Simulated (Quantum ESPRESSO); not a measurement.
# Magnetic state of MnPt from several starts, part 2 of 2

Aim: find out which collinear order of MnPt costs least.

Quantum ESPRESSO 7.5; PBE; plane waves with GBRV 1.5 PBE potentials, no spin-orbit coupling.

So far, absolute magnetization (μB): step 2 (start 1: ferro +) 4.34.

### 4. Run 3, typed as antiferro q=(0,0,1/2) +−

The cell is doubled to 4 atoms to hold this order.

File pw.in:

```
&CONTROL
  calculation = 'scf'
  prefix = 'pwscf'
  outdir = './tmp'
  pseudo_dir = './pseudo'
  disk_io = 'nowf'
/
&SYSTEM
  ibrav = 0
  celldm(1) = 8
  nat = 4
  ntyp = 3
  ecutwfc = 40
  ecutrho = 280
  nbnd = 41
  occupations = 'smearing'
  smearing = 'fd'
  degauss = 0.00367493
  nspin = 2
  starting_magnetization(1) = 0.2333
  starting_magnetization(2) = -0.2333
  starting_magnetization(3) = 0
/
&ELECTRONS
  conv_thr = 8d-09
  electron_maxstep = 150
  mixing_beta = 0.3
/
ATOMIC_SPECIES
Mn1    54.9380 mn_pbe_v1.5.uspp.F.UPF
Mn2    54.9380 mn_pbe_v1.5.uspp.F.UPF
Pt    195.0840 pt_pbe_v1.4.uspp.F.UPF
CELL_PARAMETERS alat
   0.6684906165864    0.0000000000000    0.0000000000000
   0.0000000000000    0.6684906165864    0.0000000000000
   0.0000000000000    0.0000000000000    1.7290994040326
ATOMIC_POSITIONS crystal
Mn1     0.0000000000    0.0000000000    0.0000000000
Mn2     0.0000000000    0.0000000000    0.5000000000
Pt      0.5000000000    0.5000000000    0.2500000000
Pt      0.5000000000    0.5000000000    0.7500000000
K_POINTS automatic
12 12 6 0 0 0
```

On the command line:

```bash
OMP_NUM_THREADS=1 mpirun -n 4 pw.x -nk 4 -in pw.in > pw.out
```

The program printed:

```text
     [... lines left out ...]
Program PWSCF v.7.5 starts
     [... lines left out ...]
     number of atoms/cell      =            4
     [... lines left out ...]
     number of electrons       =        62.00
     number of Kohn-Sham states=           41
     kinetic-energy cutoff     =      40.0000  Ry
     charge density cutoff     =     280.0000  Ry
     scf convergence threshold =      8.0E-09
     [... lines left out ...]
     16 Sym. Ops., with inversion, found
     [... lines left out ...]
     number of k points=   112  Fermi-Dirac smearing, width (Ry)=  0.0037
     [... lines left out ...]
     iteration # 14     ecut=    40.00 Ry     beta= 0.30
     [... lines left out ...]
     Magnetic moment per site  (integrated on atomic sphere of radius R)
     atom   1 (R=0.264)  charge= 13.6119  magn=  3.7570
     atom   2 (R=0.264)  charge= 13.6108  magn= -3.7568
     atom   3 (R=0.264)  charge= 13.8910  magn=  0.0000
     atom   4 (R=0.264)  charge= 13.8910  magn=  0.0000
     [... lines left out ...]
     the Fermi energy is    19.0657 ev
!    total energy              =    -843.91236147 Ry
     estimated scf accuracy    <          7.1E-09 Ry
     smearing contrib. (-TS)   =      -0.00165088 Ry
     [... lines left out ...]
     total magnetization       =     0.00 Bohr mag/cell
     absolute magnetization    =     8.16 Bohr mag/cell
     convergence has been achieved in  14 iterations
```

Elapsed: 87 s, on 4 MPI ranks of Intel Xeon Platinum 8259CL at 2.50GHz (Skylake/Cascade Lake), shared host; peak memory 0.63 GiB; 5.8 min of CPU time.

Spin moment in the atom's sphere by atom:

| atom | spin moment in the atom's sphere (μB) |
| --- | --- |
| Mn1 | 3.76 |
| Mn2 | -3.76 |
| Pt3 | 0.00 |
| Pt4 | 0.00 |

Read from the output:

```
smearing term TS       : 0.02246 eV
magnetization          : 0 μB
absolute magnetization : 8.158 μB
final state            : antiferromagnetic
```

### 5. Run 4, typed as antiferro q=(1/2,1/2,1/2) +−

The cell is doubled to 4 atoms to hold this order.

Edit pw.in of step 4 so:

```diff
@@ -33,11 +33,11 @@
 CELL_PARAMETERS alat
-   0.6684906165864    0.0000000000000    0.0000000000000
-   0.0000000000000    0.6684906165864    0.0000000000000
-   0.0000000000000    0.0000000000000    1.7290994040326
+   1.3369812331727    0.0000000000000    0.0000000000000
+   0.6684906165864    0.6684906165864    0.0000000000000
+   0.6684906165864    0.0000000000000    0.8645497020163
 ATOMIC_POSITIONS crystal
 Mn1     0.0000000000    0.0000000000    0.0000000000
-Mn2     0.0000000000    0.0000000000    0.5000000000
-Pt      0.5000000000    0.5000000000    0.2500000000
-Pt      0.5000000000    0.5000000000    0.7500000000
+Mn2     0.5000000000    0.0000000000    0.0000000000
+Pt      0.7500000000    0.5000000000    0.5000000000
+Pt      0.2500000000    0.5000000000    0.5000000000
 K_POINTS automatic
-12 12 6 0 0 0
+6 12 12 0 0 0
```

The program printed:

```text
     [... lines left out ...]
Program PWSCF v.7.5 starts
     [... lines left out ...]
     number of atoms/cell      =            4
     [... lines left out ...]
     number of electrons       =        62.00
     number of Kohn-Sham states=           41
     kinetic-energy cutoff     =      40.0000  Ry
     charge density cutoff     =     280.0000  Ry
     scf convergence threshold =      8.0E-09
     [... lines left out ...]
     16 Sym. Ops., with inversion, found
     [... lines left out ...]
     number of k points=   100  Fermi-Dirac smearing, width (Ry)=  0.0037
     [... lines left out ...]
     iteration # 14     ecut=    40.00 Ry     beta= 0.30
     [... lines left out ...]
     Magnetic moment per site  (integrated on atomic sphere of radius R)
     atom   1 (R=0.264)  charge= 13.6116  magn=  3.6654
     atom   2 (R=0.264)  charge= 13.6116  magn= -3.6654
     atom   3 (R=0.264)  charge= 13.8889  magn=  0.0000
     atom   4 (R=0.264)  charge= 13.8889  magn=  0.0000
     [... lines left out ...]
     the Fermi energy is    18.8790 ev
!    total energy              =    -843.94111351 Ry
     estimated scf accuracy    <          5.2E-09 Ry
     smearing contrib. (-TS)   =      -0.00110640 Ry
     [... lines left out ...]
     total magnetization       =    -0.00 Bohr mag/cell
     absolute magnetization    =     7.79 Bohr mag/cell
     convergence has been achieved in  14 iterations
```

It took 95 s on 4 MPI ranks; peak memory 0.64 GiB.

Numbers from this step:

- smearing term TS: 0.01505 eV
- magnetization: 0 μB
- absolute magnetization: 7.789 μB
- final state: antiferromagnetic
- largest moment: 3.665 μB

### 6. Start 5: antiferro q=(0,1/2,1/2) +−

This order needs a doubled cell of 4 atoms.

Edit pw.in of step 5 so:

```diff
@@ -33,11 +33,11 @@
 CELL_PARAMETERS alat
-   1.3369812331727    0.0000000000000    0.0000000000000
-   0.6684906165864    0.6684906165864    0.0000000000000
-   0.6684906165864    0.0000000000000    0.8645497020163
+   0.6684906165864    0.0000000000000    0.0000000000000
+   0.0000000000000    1.3369812331727    0.0000000000000
+   0.0000000000000    0.6684906165864    0.8645497020163
 ATOMIC_POSITIONS crystal
 Mn1     0.0000000000    0.0000000000    0.0000000000
-Mn2     0.5000000000    0.0000000000    0.0000000000
-Pt      0.7500000000    0.5000000000    0.5000000000
-Pt      0.2500000000    0.5000000000    0.5000000000
+Mn2     0.0000000000    0.5000000000    0.0000000000
+Pt      0.5000000000    0.0000000000    0.5000000000
+Pt      0.5000000000    0.5000000000    0.5000000000
 K_POINTS automatic
-6 12 12 0 0 0
+12 6 12 0 0 0
```

The program printed:

```text
     [... lines left out ...]
Program PWSCF v.7.5 starts
     [... lines left out ...]
     number of atoms/cell      =            4
     [... lines left out ...]
     number of electrons       =        62.00
     number of Kohn-Sham states=           41
     kinetic-energy cutoff     =      40.0000  Ry
     charge density cutoff     =     280.0000  Ry
     scf convergence threshold =      8.0E-09
     [... lines left out ...]
      8 Sym. Ops., with inversion, found
     [... lines left out ...]
     number of k points=   175  Fermi-Dirac smearing, width (Ry)=  0.0037
     [... lines left out ...]
     iteration # 14     ecut=    40.00 Ry     beta= 0.30
     [... lines left out ...]
     Magnetic moment per site  (integrated on atomic sphere of radius R)
     atom   1 (R=0.264)  charge= 13.6042  magn=  3.7125
     atom   2 (R=0.264)  charge= 13.6043  magn= -3.7125
     atom   3 (R=0.264)  charge= 13.8913  magn=  0.0000
     atom   4 (R=0.264)  charge= 13.8913  magn=  0.0000
     [... lines left out ...]
     the Fermi energy is    19.1590 ev
!    total energy              =    -843.90950907 Ry
     estimated scf accuracy    <          5.0E-09 Ry
     smearing contrib. (-TS)   =      -0.00177969 Ry
     [... lines left out ...]
     total magnetization       =     0.00 Bohr mag/cell
     absolute magnetization    =     7.89 Bohr mag/cell
     convergence has been achieved in  14 iterations
```

Elapsed: 2.5 min, on 4 MPI ranks; peak memory 0.77 GiB; 10 min of CPU time.

Read from the output:

| Property | Result |
| --- | --- |
| smearing term TS | 0.02421 eV |
| magnetization | 0 μB |
| absolute magnetization | 7.892 μB |
| final state | antiferromagnetic |
| largest moment | 3.712 μB |

### 7. Run 6 (antiferro q=(0,1/2,0) +−)

The cell is doubled to 4 atoms to hold this order.

Edit pw.in of step 6 so:

```diff
@@ -35,3 +35,3 @@
    0.0000000000000    1.3369812331727    0.0000000000000
-   0.0000000000000    0.6684906165864    0.8645497020163
+   0.0000000000000    0.0000000000000    0.8645497020163
 ATOMIC_POSITIONS crystal
@@ -39,4 +39,4 @@
 Mn2     0.0000000000    0.5000000000    0.0000000000
-Pt      0.5000000000    0.0000000000    0.5000000000
-Pt      0.5000000000    0.5000000000    0.5000000000
+Pt      0.5000000000    0.2500000000    0.5000000000
+Pt      0.5000000000    0.7500000000    0.5000000000
 K_POINTS automatic
```

The program printed:

```text
     [... lines left out ...]
Program PWSCF v.7.5 starts
     [... lines left out ...]
     number of atoms/cell      =            4
     [... lines left out ...]
     number of electrons       =        62.00
     number of Kohn-Sham states=           41
     kinetic-energy cutoff     =      40.0000  Ry
     charge density cutoff     =     280.0000  Ry
     scf convergence threshold =      8.0E-09
     [... lines left out ...]
      8 Sym. Ops., with inversion, found
     [... lines left out ...]
     number of k points=   196  Fermi-Dirac smearing, width (Ry)=  0.0037
     [... lines left out ...]
     iteration # 14     ecut=    40.00 Ry     beta= 0.30
     [... lines left out ...]
     Magnetic moment per site  (integrated on atomic sphere of radius R)
     atom   1 (R=0.264)  charge= 13.6122  magn=  3.7088
     atom   2 (R=0.264)  charge= 13.6122  magn= -3.7088
     atom   3 (R=0.264)  charge= 13.8860  magn= -0.0000
     atom   4 (R=0.264)  charge= 13.8860  magn= -0.0000
     [... lines left out ...]
     the Fermi energy is    18.9480 ev
!    total energy              =    -843.93554784 Ry
     estimated scf accuracy    <          4.9E-09 Ry
     smearing contrib. (-TS)   =      -0.00094524 Ry
     [... lines left out ...]
     total magnetization       =     0.00 Bohr mag/cell
     absolute magnetization    =     7.98 Bohr mag/cell
     convergence has been achieved in  14 iterations
```

The job ended after 2.7 min (4 MPI ranks; peak memory 0.8 GiB; 11 min of CPU time).

Read from the output:

| Property | Result |
| --- | --- |
| smearing term TS | 0.01286 eV |
| magnetization | 0 μB |
| absolute magnetization | 7.982 μB |
| final state | antiferromagnetic |
| largest moment | 3.709 μB |

### 8. Start 7: no spin polarisation

File pw.in:

```
&CONTROL
  calculation = 'scf'
  prefix = 'pwscf'
  outdir = './tmp'
  pseudo_dir = './pseudo'
  disk_io = 'nowf'
/
&SYSTEM
  ibrav = 0
  celldm(1) = 8
  nat = 2
  ntyp = 2
  ecutwfc = 40
  ecutrho = 280
  nbnd = 23
  occupations = 'smearing'
  smearing = 'fd'
  degauss = 0.00367493
/
&ELECTRONS
  conv_thr = 4d-09
  electron_maxstep = 150
  mixing_beta = 0.3
/
ATOMIC_SPECIES
Mn     54.9380 mn_pbe_v1.5.uspp.F.UPF
Pt    195.0840 pt_pbe_v1.4.uspp.F.UPF
CELL_PARAMETERS alat
   0.6684906165864    0.0000000000000    0.0000000000000
   0.0000000000000    0.6684906165864    0.0000000000000
   0.0000000000000    0.0000000000000    0.8645497020163
ATOMIC_POSITIONS crystal
Mn      0.0000000000    0.0000000000    0.0000000000
Pt      0.5000000000    0.5000000000    0.5000000000
K_POINTS automatic
12 12 12 0 0 0
```

The program printed:

```text
     [... lines left out ...]
Program PWSCF v.7.5 starts
     [... lines left out ...]
     number of atoms/cell      =            2
     [... lines left out ...]
     number of electrons       =        31.00
     number of Kohn-Sham states=           23
     kinetic-energy cutoff     =      40.0000  Ry
     charge density cutoff     =     280.0000  Ry
     scf convergence threshold =      4.0E-09
     [... lines left out ...]
     16 Sym. Ops., with inversion, found
     [... lines left out ...]
     number of k points=   196  Fermi-Dirac smearing, width (Ry)=  0.0037
     [... lines left out ...]
     iteration # 12     ecut=    40.00 Ry     beta= 0.30
     [... lines left out ...]
     the Fermi energy is    18.7644 ev
!    total energy              =    -421.88039430 Ry
     estimated scf accuracy    <          1.4E-09 Ry
     smearing contrib. (-TS)   =      -0.00323507 Ry
     [... lines left out ...]
     convergence has been achieved in  12 iterations
```

Elapsed: 20 s, on 4 MPI ranks; peak memory 0.33 GiB.

Read from the output:

| Item | Value |
| --- | --- |
| smearing term TS | 0.04402 eV |
| final state | non-magnetic (no spin polarisation) |

### 9. An input with a fault

As a test, an input with a fault in it is run.

File pw.in:

```
&CONTROL
  calculation = 'scf'
  prefix = 'pwscf'
  outdir = './tmp'
  pseudo_dir = './pseudo'
  disk_io = 'nowf'
/
&SYSTEM
  ibrav = 0
  nat = 2
  ntyp = 2
  ecutwfc = 40
  ecutrho = 280
  nbnd = 24
  occupations = 'smearing'
  smearing = 'fd'
  degauss = 0.00367493
  nspin = 2
  starting_magnetization(1) = 0.2333
  starting_magnetization(2) = 0
&ELECTRONS
  conv_thr = 4d-09
  electron_maxstep = 50
  mixing_beta = 0.3
/
ATOMIC_SPECIES
Mn     54.9380 mn_pbe_v1.5.uspp.F.UPF
Pt    195.0840 pt_pbe_v1.4.uspp.F.UPF
CELL_PARAMETERS angstrom
   2.8300000000    0.0000000000    0.0000000000
   0.0000000000    2.8300000000    0.0000000000
   0.0000000000    0.0000000000    3.6600000000
ATOMIC_POSITIONS crystal
Mn      0.0000000000    0.0000000000    0.0000000000
Pt      0.5000000000    0.5000000000    0.5000000000
K_POINTS automatic
12 12 12 0 0 0
```

The program printed:

```text
     [... lines left out ...]
Program PWSCF v.7.5 starts
     Error in routine  read_namelists (1):
      bad line in namelist &system: "&ELECTRONS" (error could be in the previous line)
 %%%%%%%%%%%%%%%%%%%%%%%%%%%%%%%%%%%%%%%%%%%%%%%%%%%%%%%%%%%%%%%%%%%%%%%%%%%%%%
     stopping ...
```

Run time: 0.67 s. Hardware: 4 MPI ranks; peak memory 0.06 GiB.

The input was rejected at the start.

The program's message: “read_namelists (1): bad line in namelist &system: "&ELECTRONS" (error could be in the previous line)”

The fault put into the input: a namelist without its slash.

### 10. Ranking

An order is kept where moments of 0.15 μB or more survive with the typed signs; meshes match where a doubled cell samples the same k points as the first cell.

Orders:

| start | final state | typed order kept | energy over the lowest (meV a seeded atom) | largest site moment (μB) | net moment (μB a cell of the first run) | mesh matched | CPU time (s) |
| --- | --- | --- | --- | --- | --- | --- | --- |
| ferro + | ferromagnetic | yes | 343.6 | 3.766 | 4.237 | yes | 152.8 |
| antiferro q=(1/2,1/2,0) +- | antiferromagnetic | yes | 0 | 3.72 | 0 | yes | 374.1 |
| antiferro q=(0,0,1/2) +- | antiferromagnetic | yes | 279.5 | 3.757 | 0 | yes | 346 |
| antiferro q=(1/2,1/2,1/2) +- | antiferromagnetic | yes | 83.94 | 3.665 | 0 | yes | 377.5 |
| antiferro q=(0,1/2,1/2) +- | antiferromagnetic | yes | 298.9 | 3.712 | 0 | yes | 602.6 |
| antiferro q=(0,1/2,0) +- | antiferromagnetic | yes | 121.8 | 3.709 | 0 | yes | 644.5 |
| no spin polarisation | non-magnetic | - | 1311 | 0 | 0 | yes | 80.31 |

### 11. What came out

| Property | Result |
| --- | --- |
| lowest state found | antiferromagnetic (from antiferro q=(1/2,1/2,0) +-) |
| largest site moment | 3.72 μB |
| next state with moments | antiferromagnetic, 83.9 meV a seeded atom higher |
| state without moments | 1311 meV a seeded atom higher |

What this shows: This is the lowest of 7 collinear or spinless starts, no proof of the ground state.

[Logs and program files are shortened in this print: banners, set-up blocks, solver, clock and traceback lines can be left out without a mark of their own.]

[Logs are printed without paths, hosts, clocks, repeated set-up lines and the standing remarks that a program may print on its own settings, such as how far it seeks lower states.]

[Hosts, paths, dates, database ids (printed as entryN), source tags and the programs' standing remarks are cut or masked in the printed files.]

[Where a cell is said to come from a database of computed structures, the database is the Materials Project.]
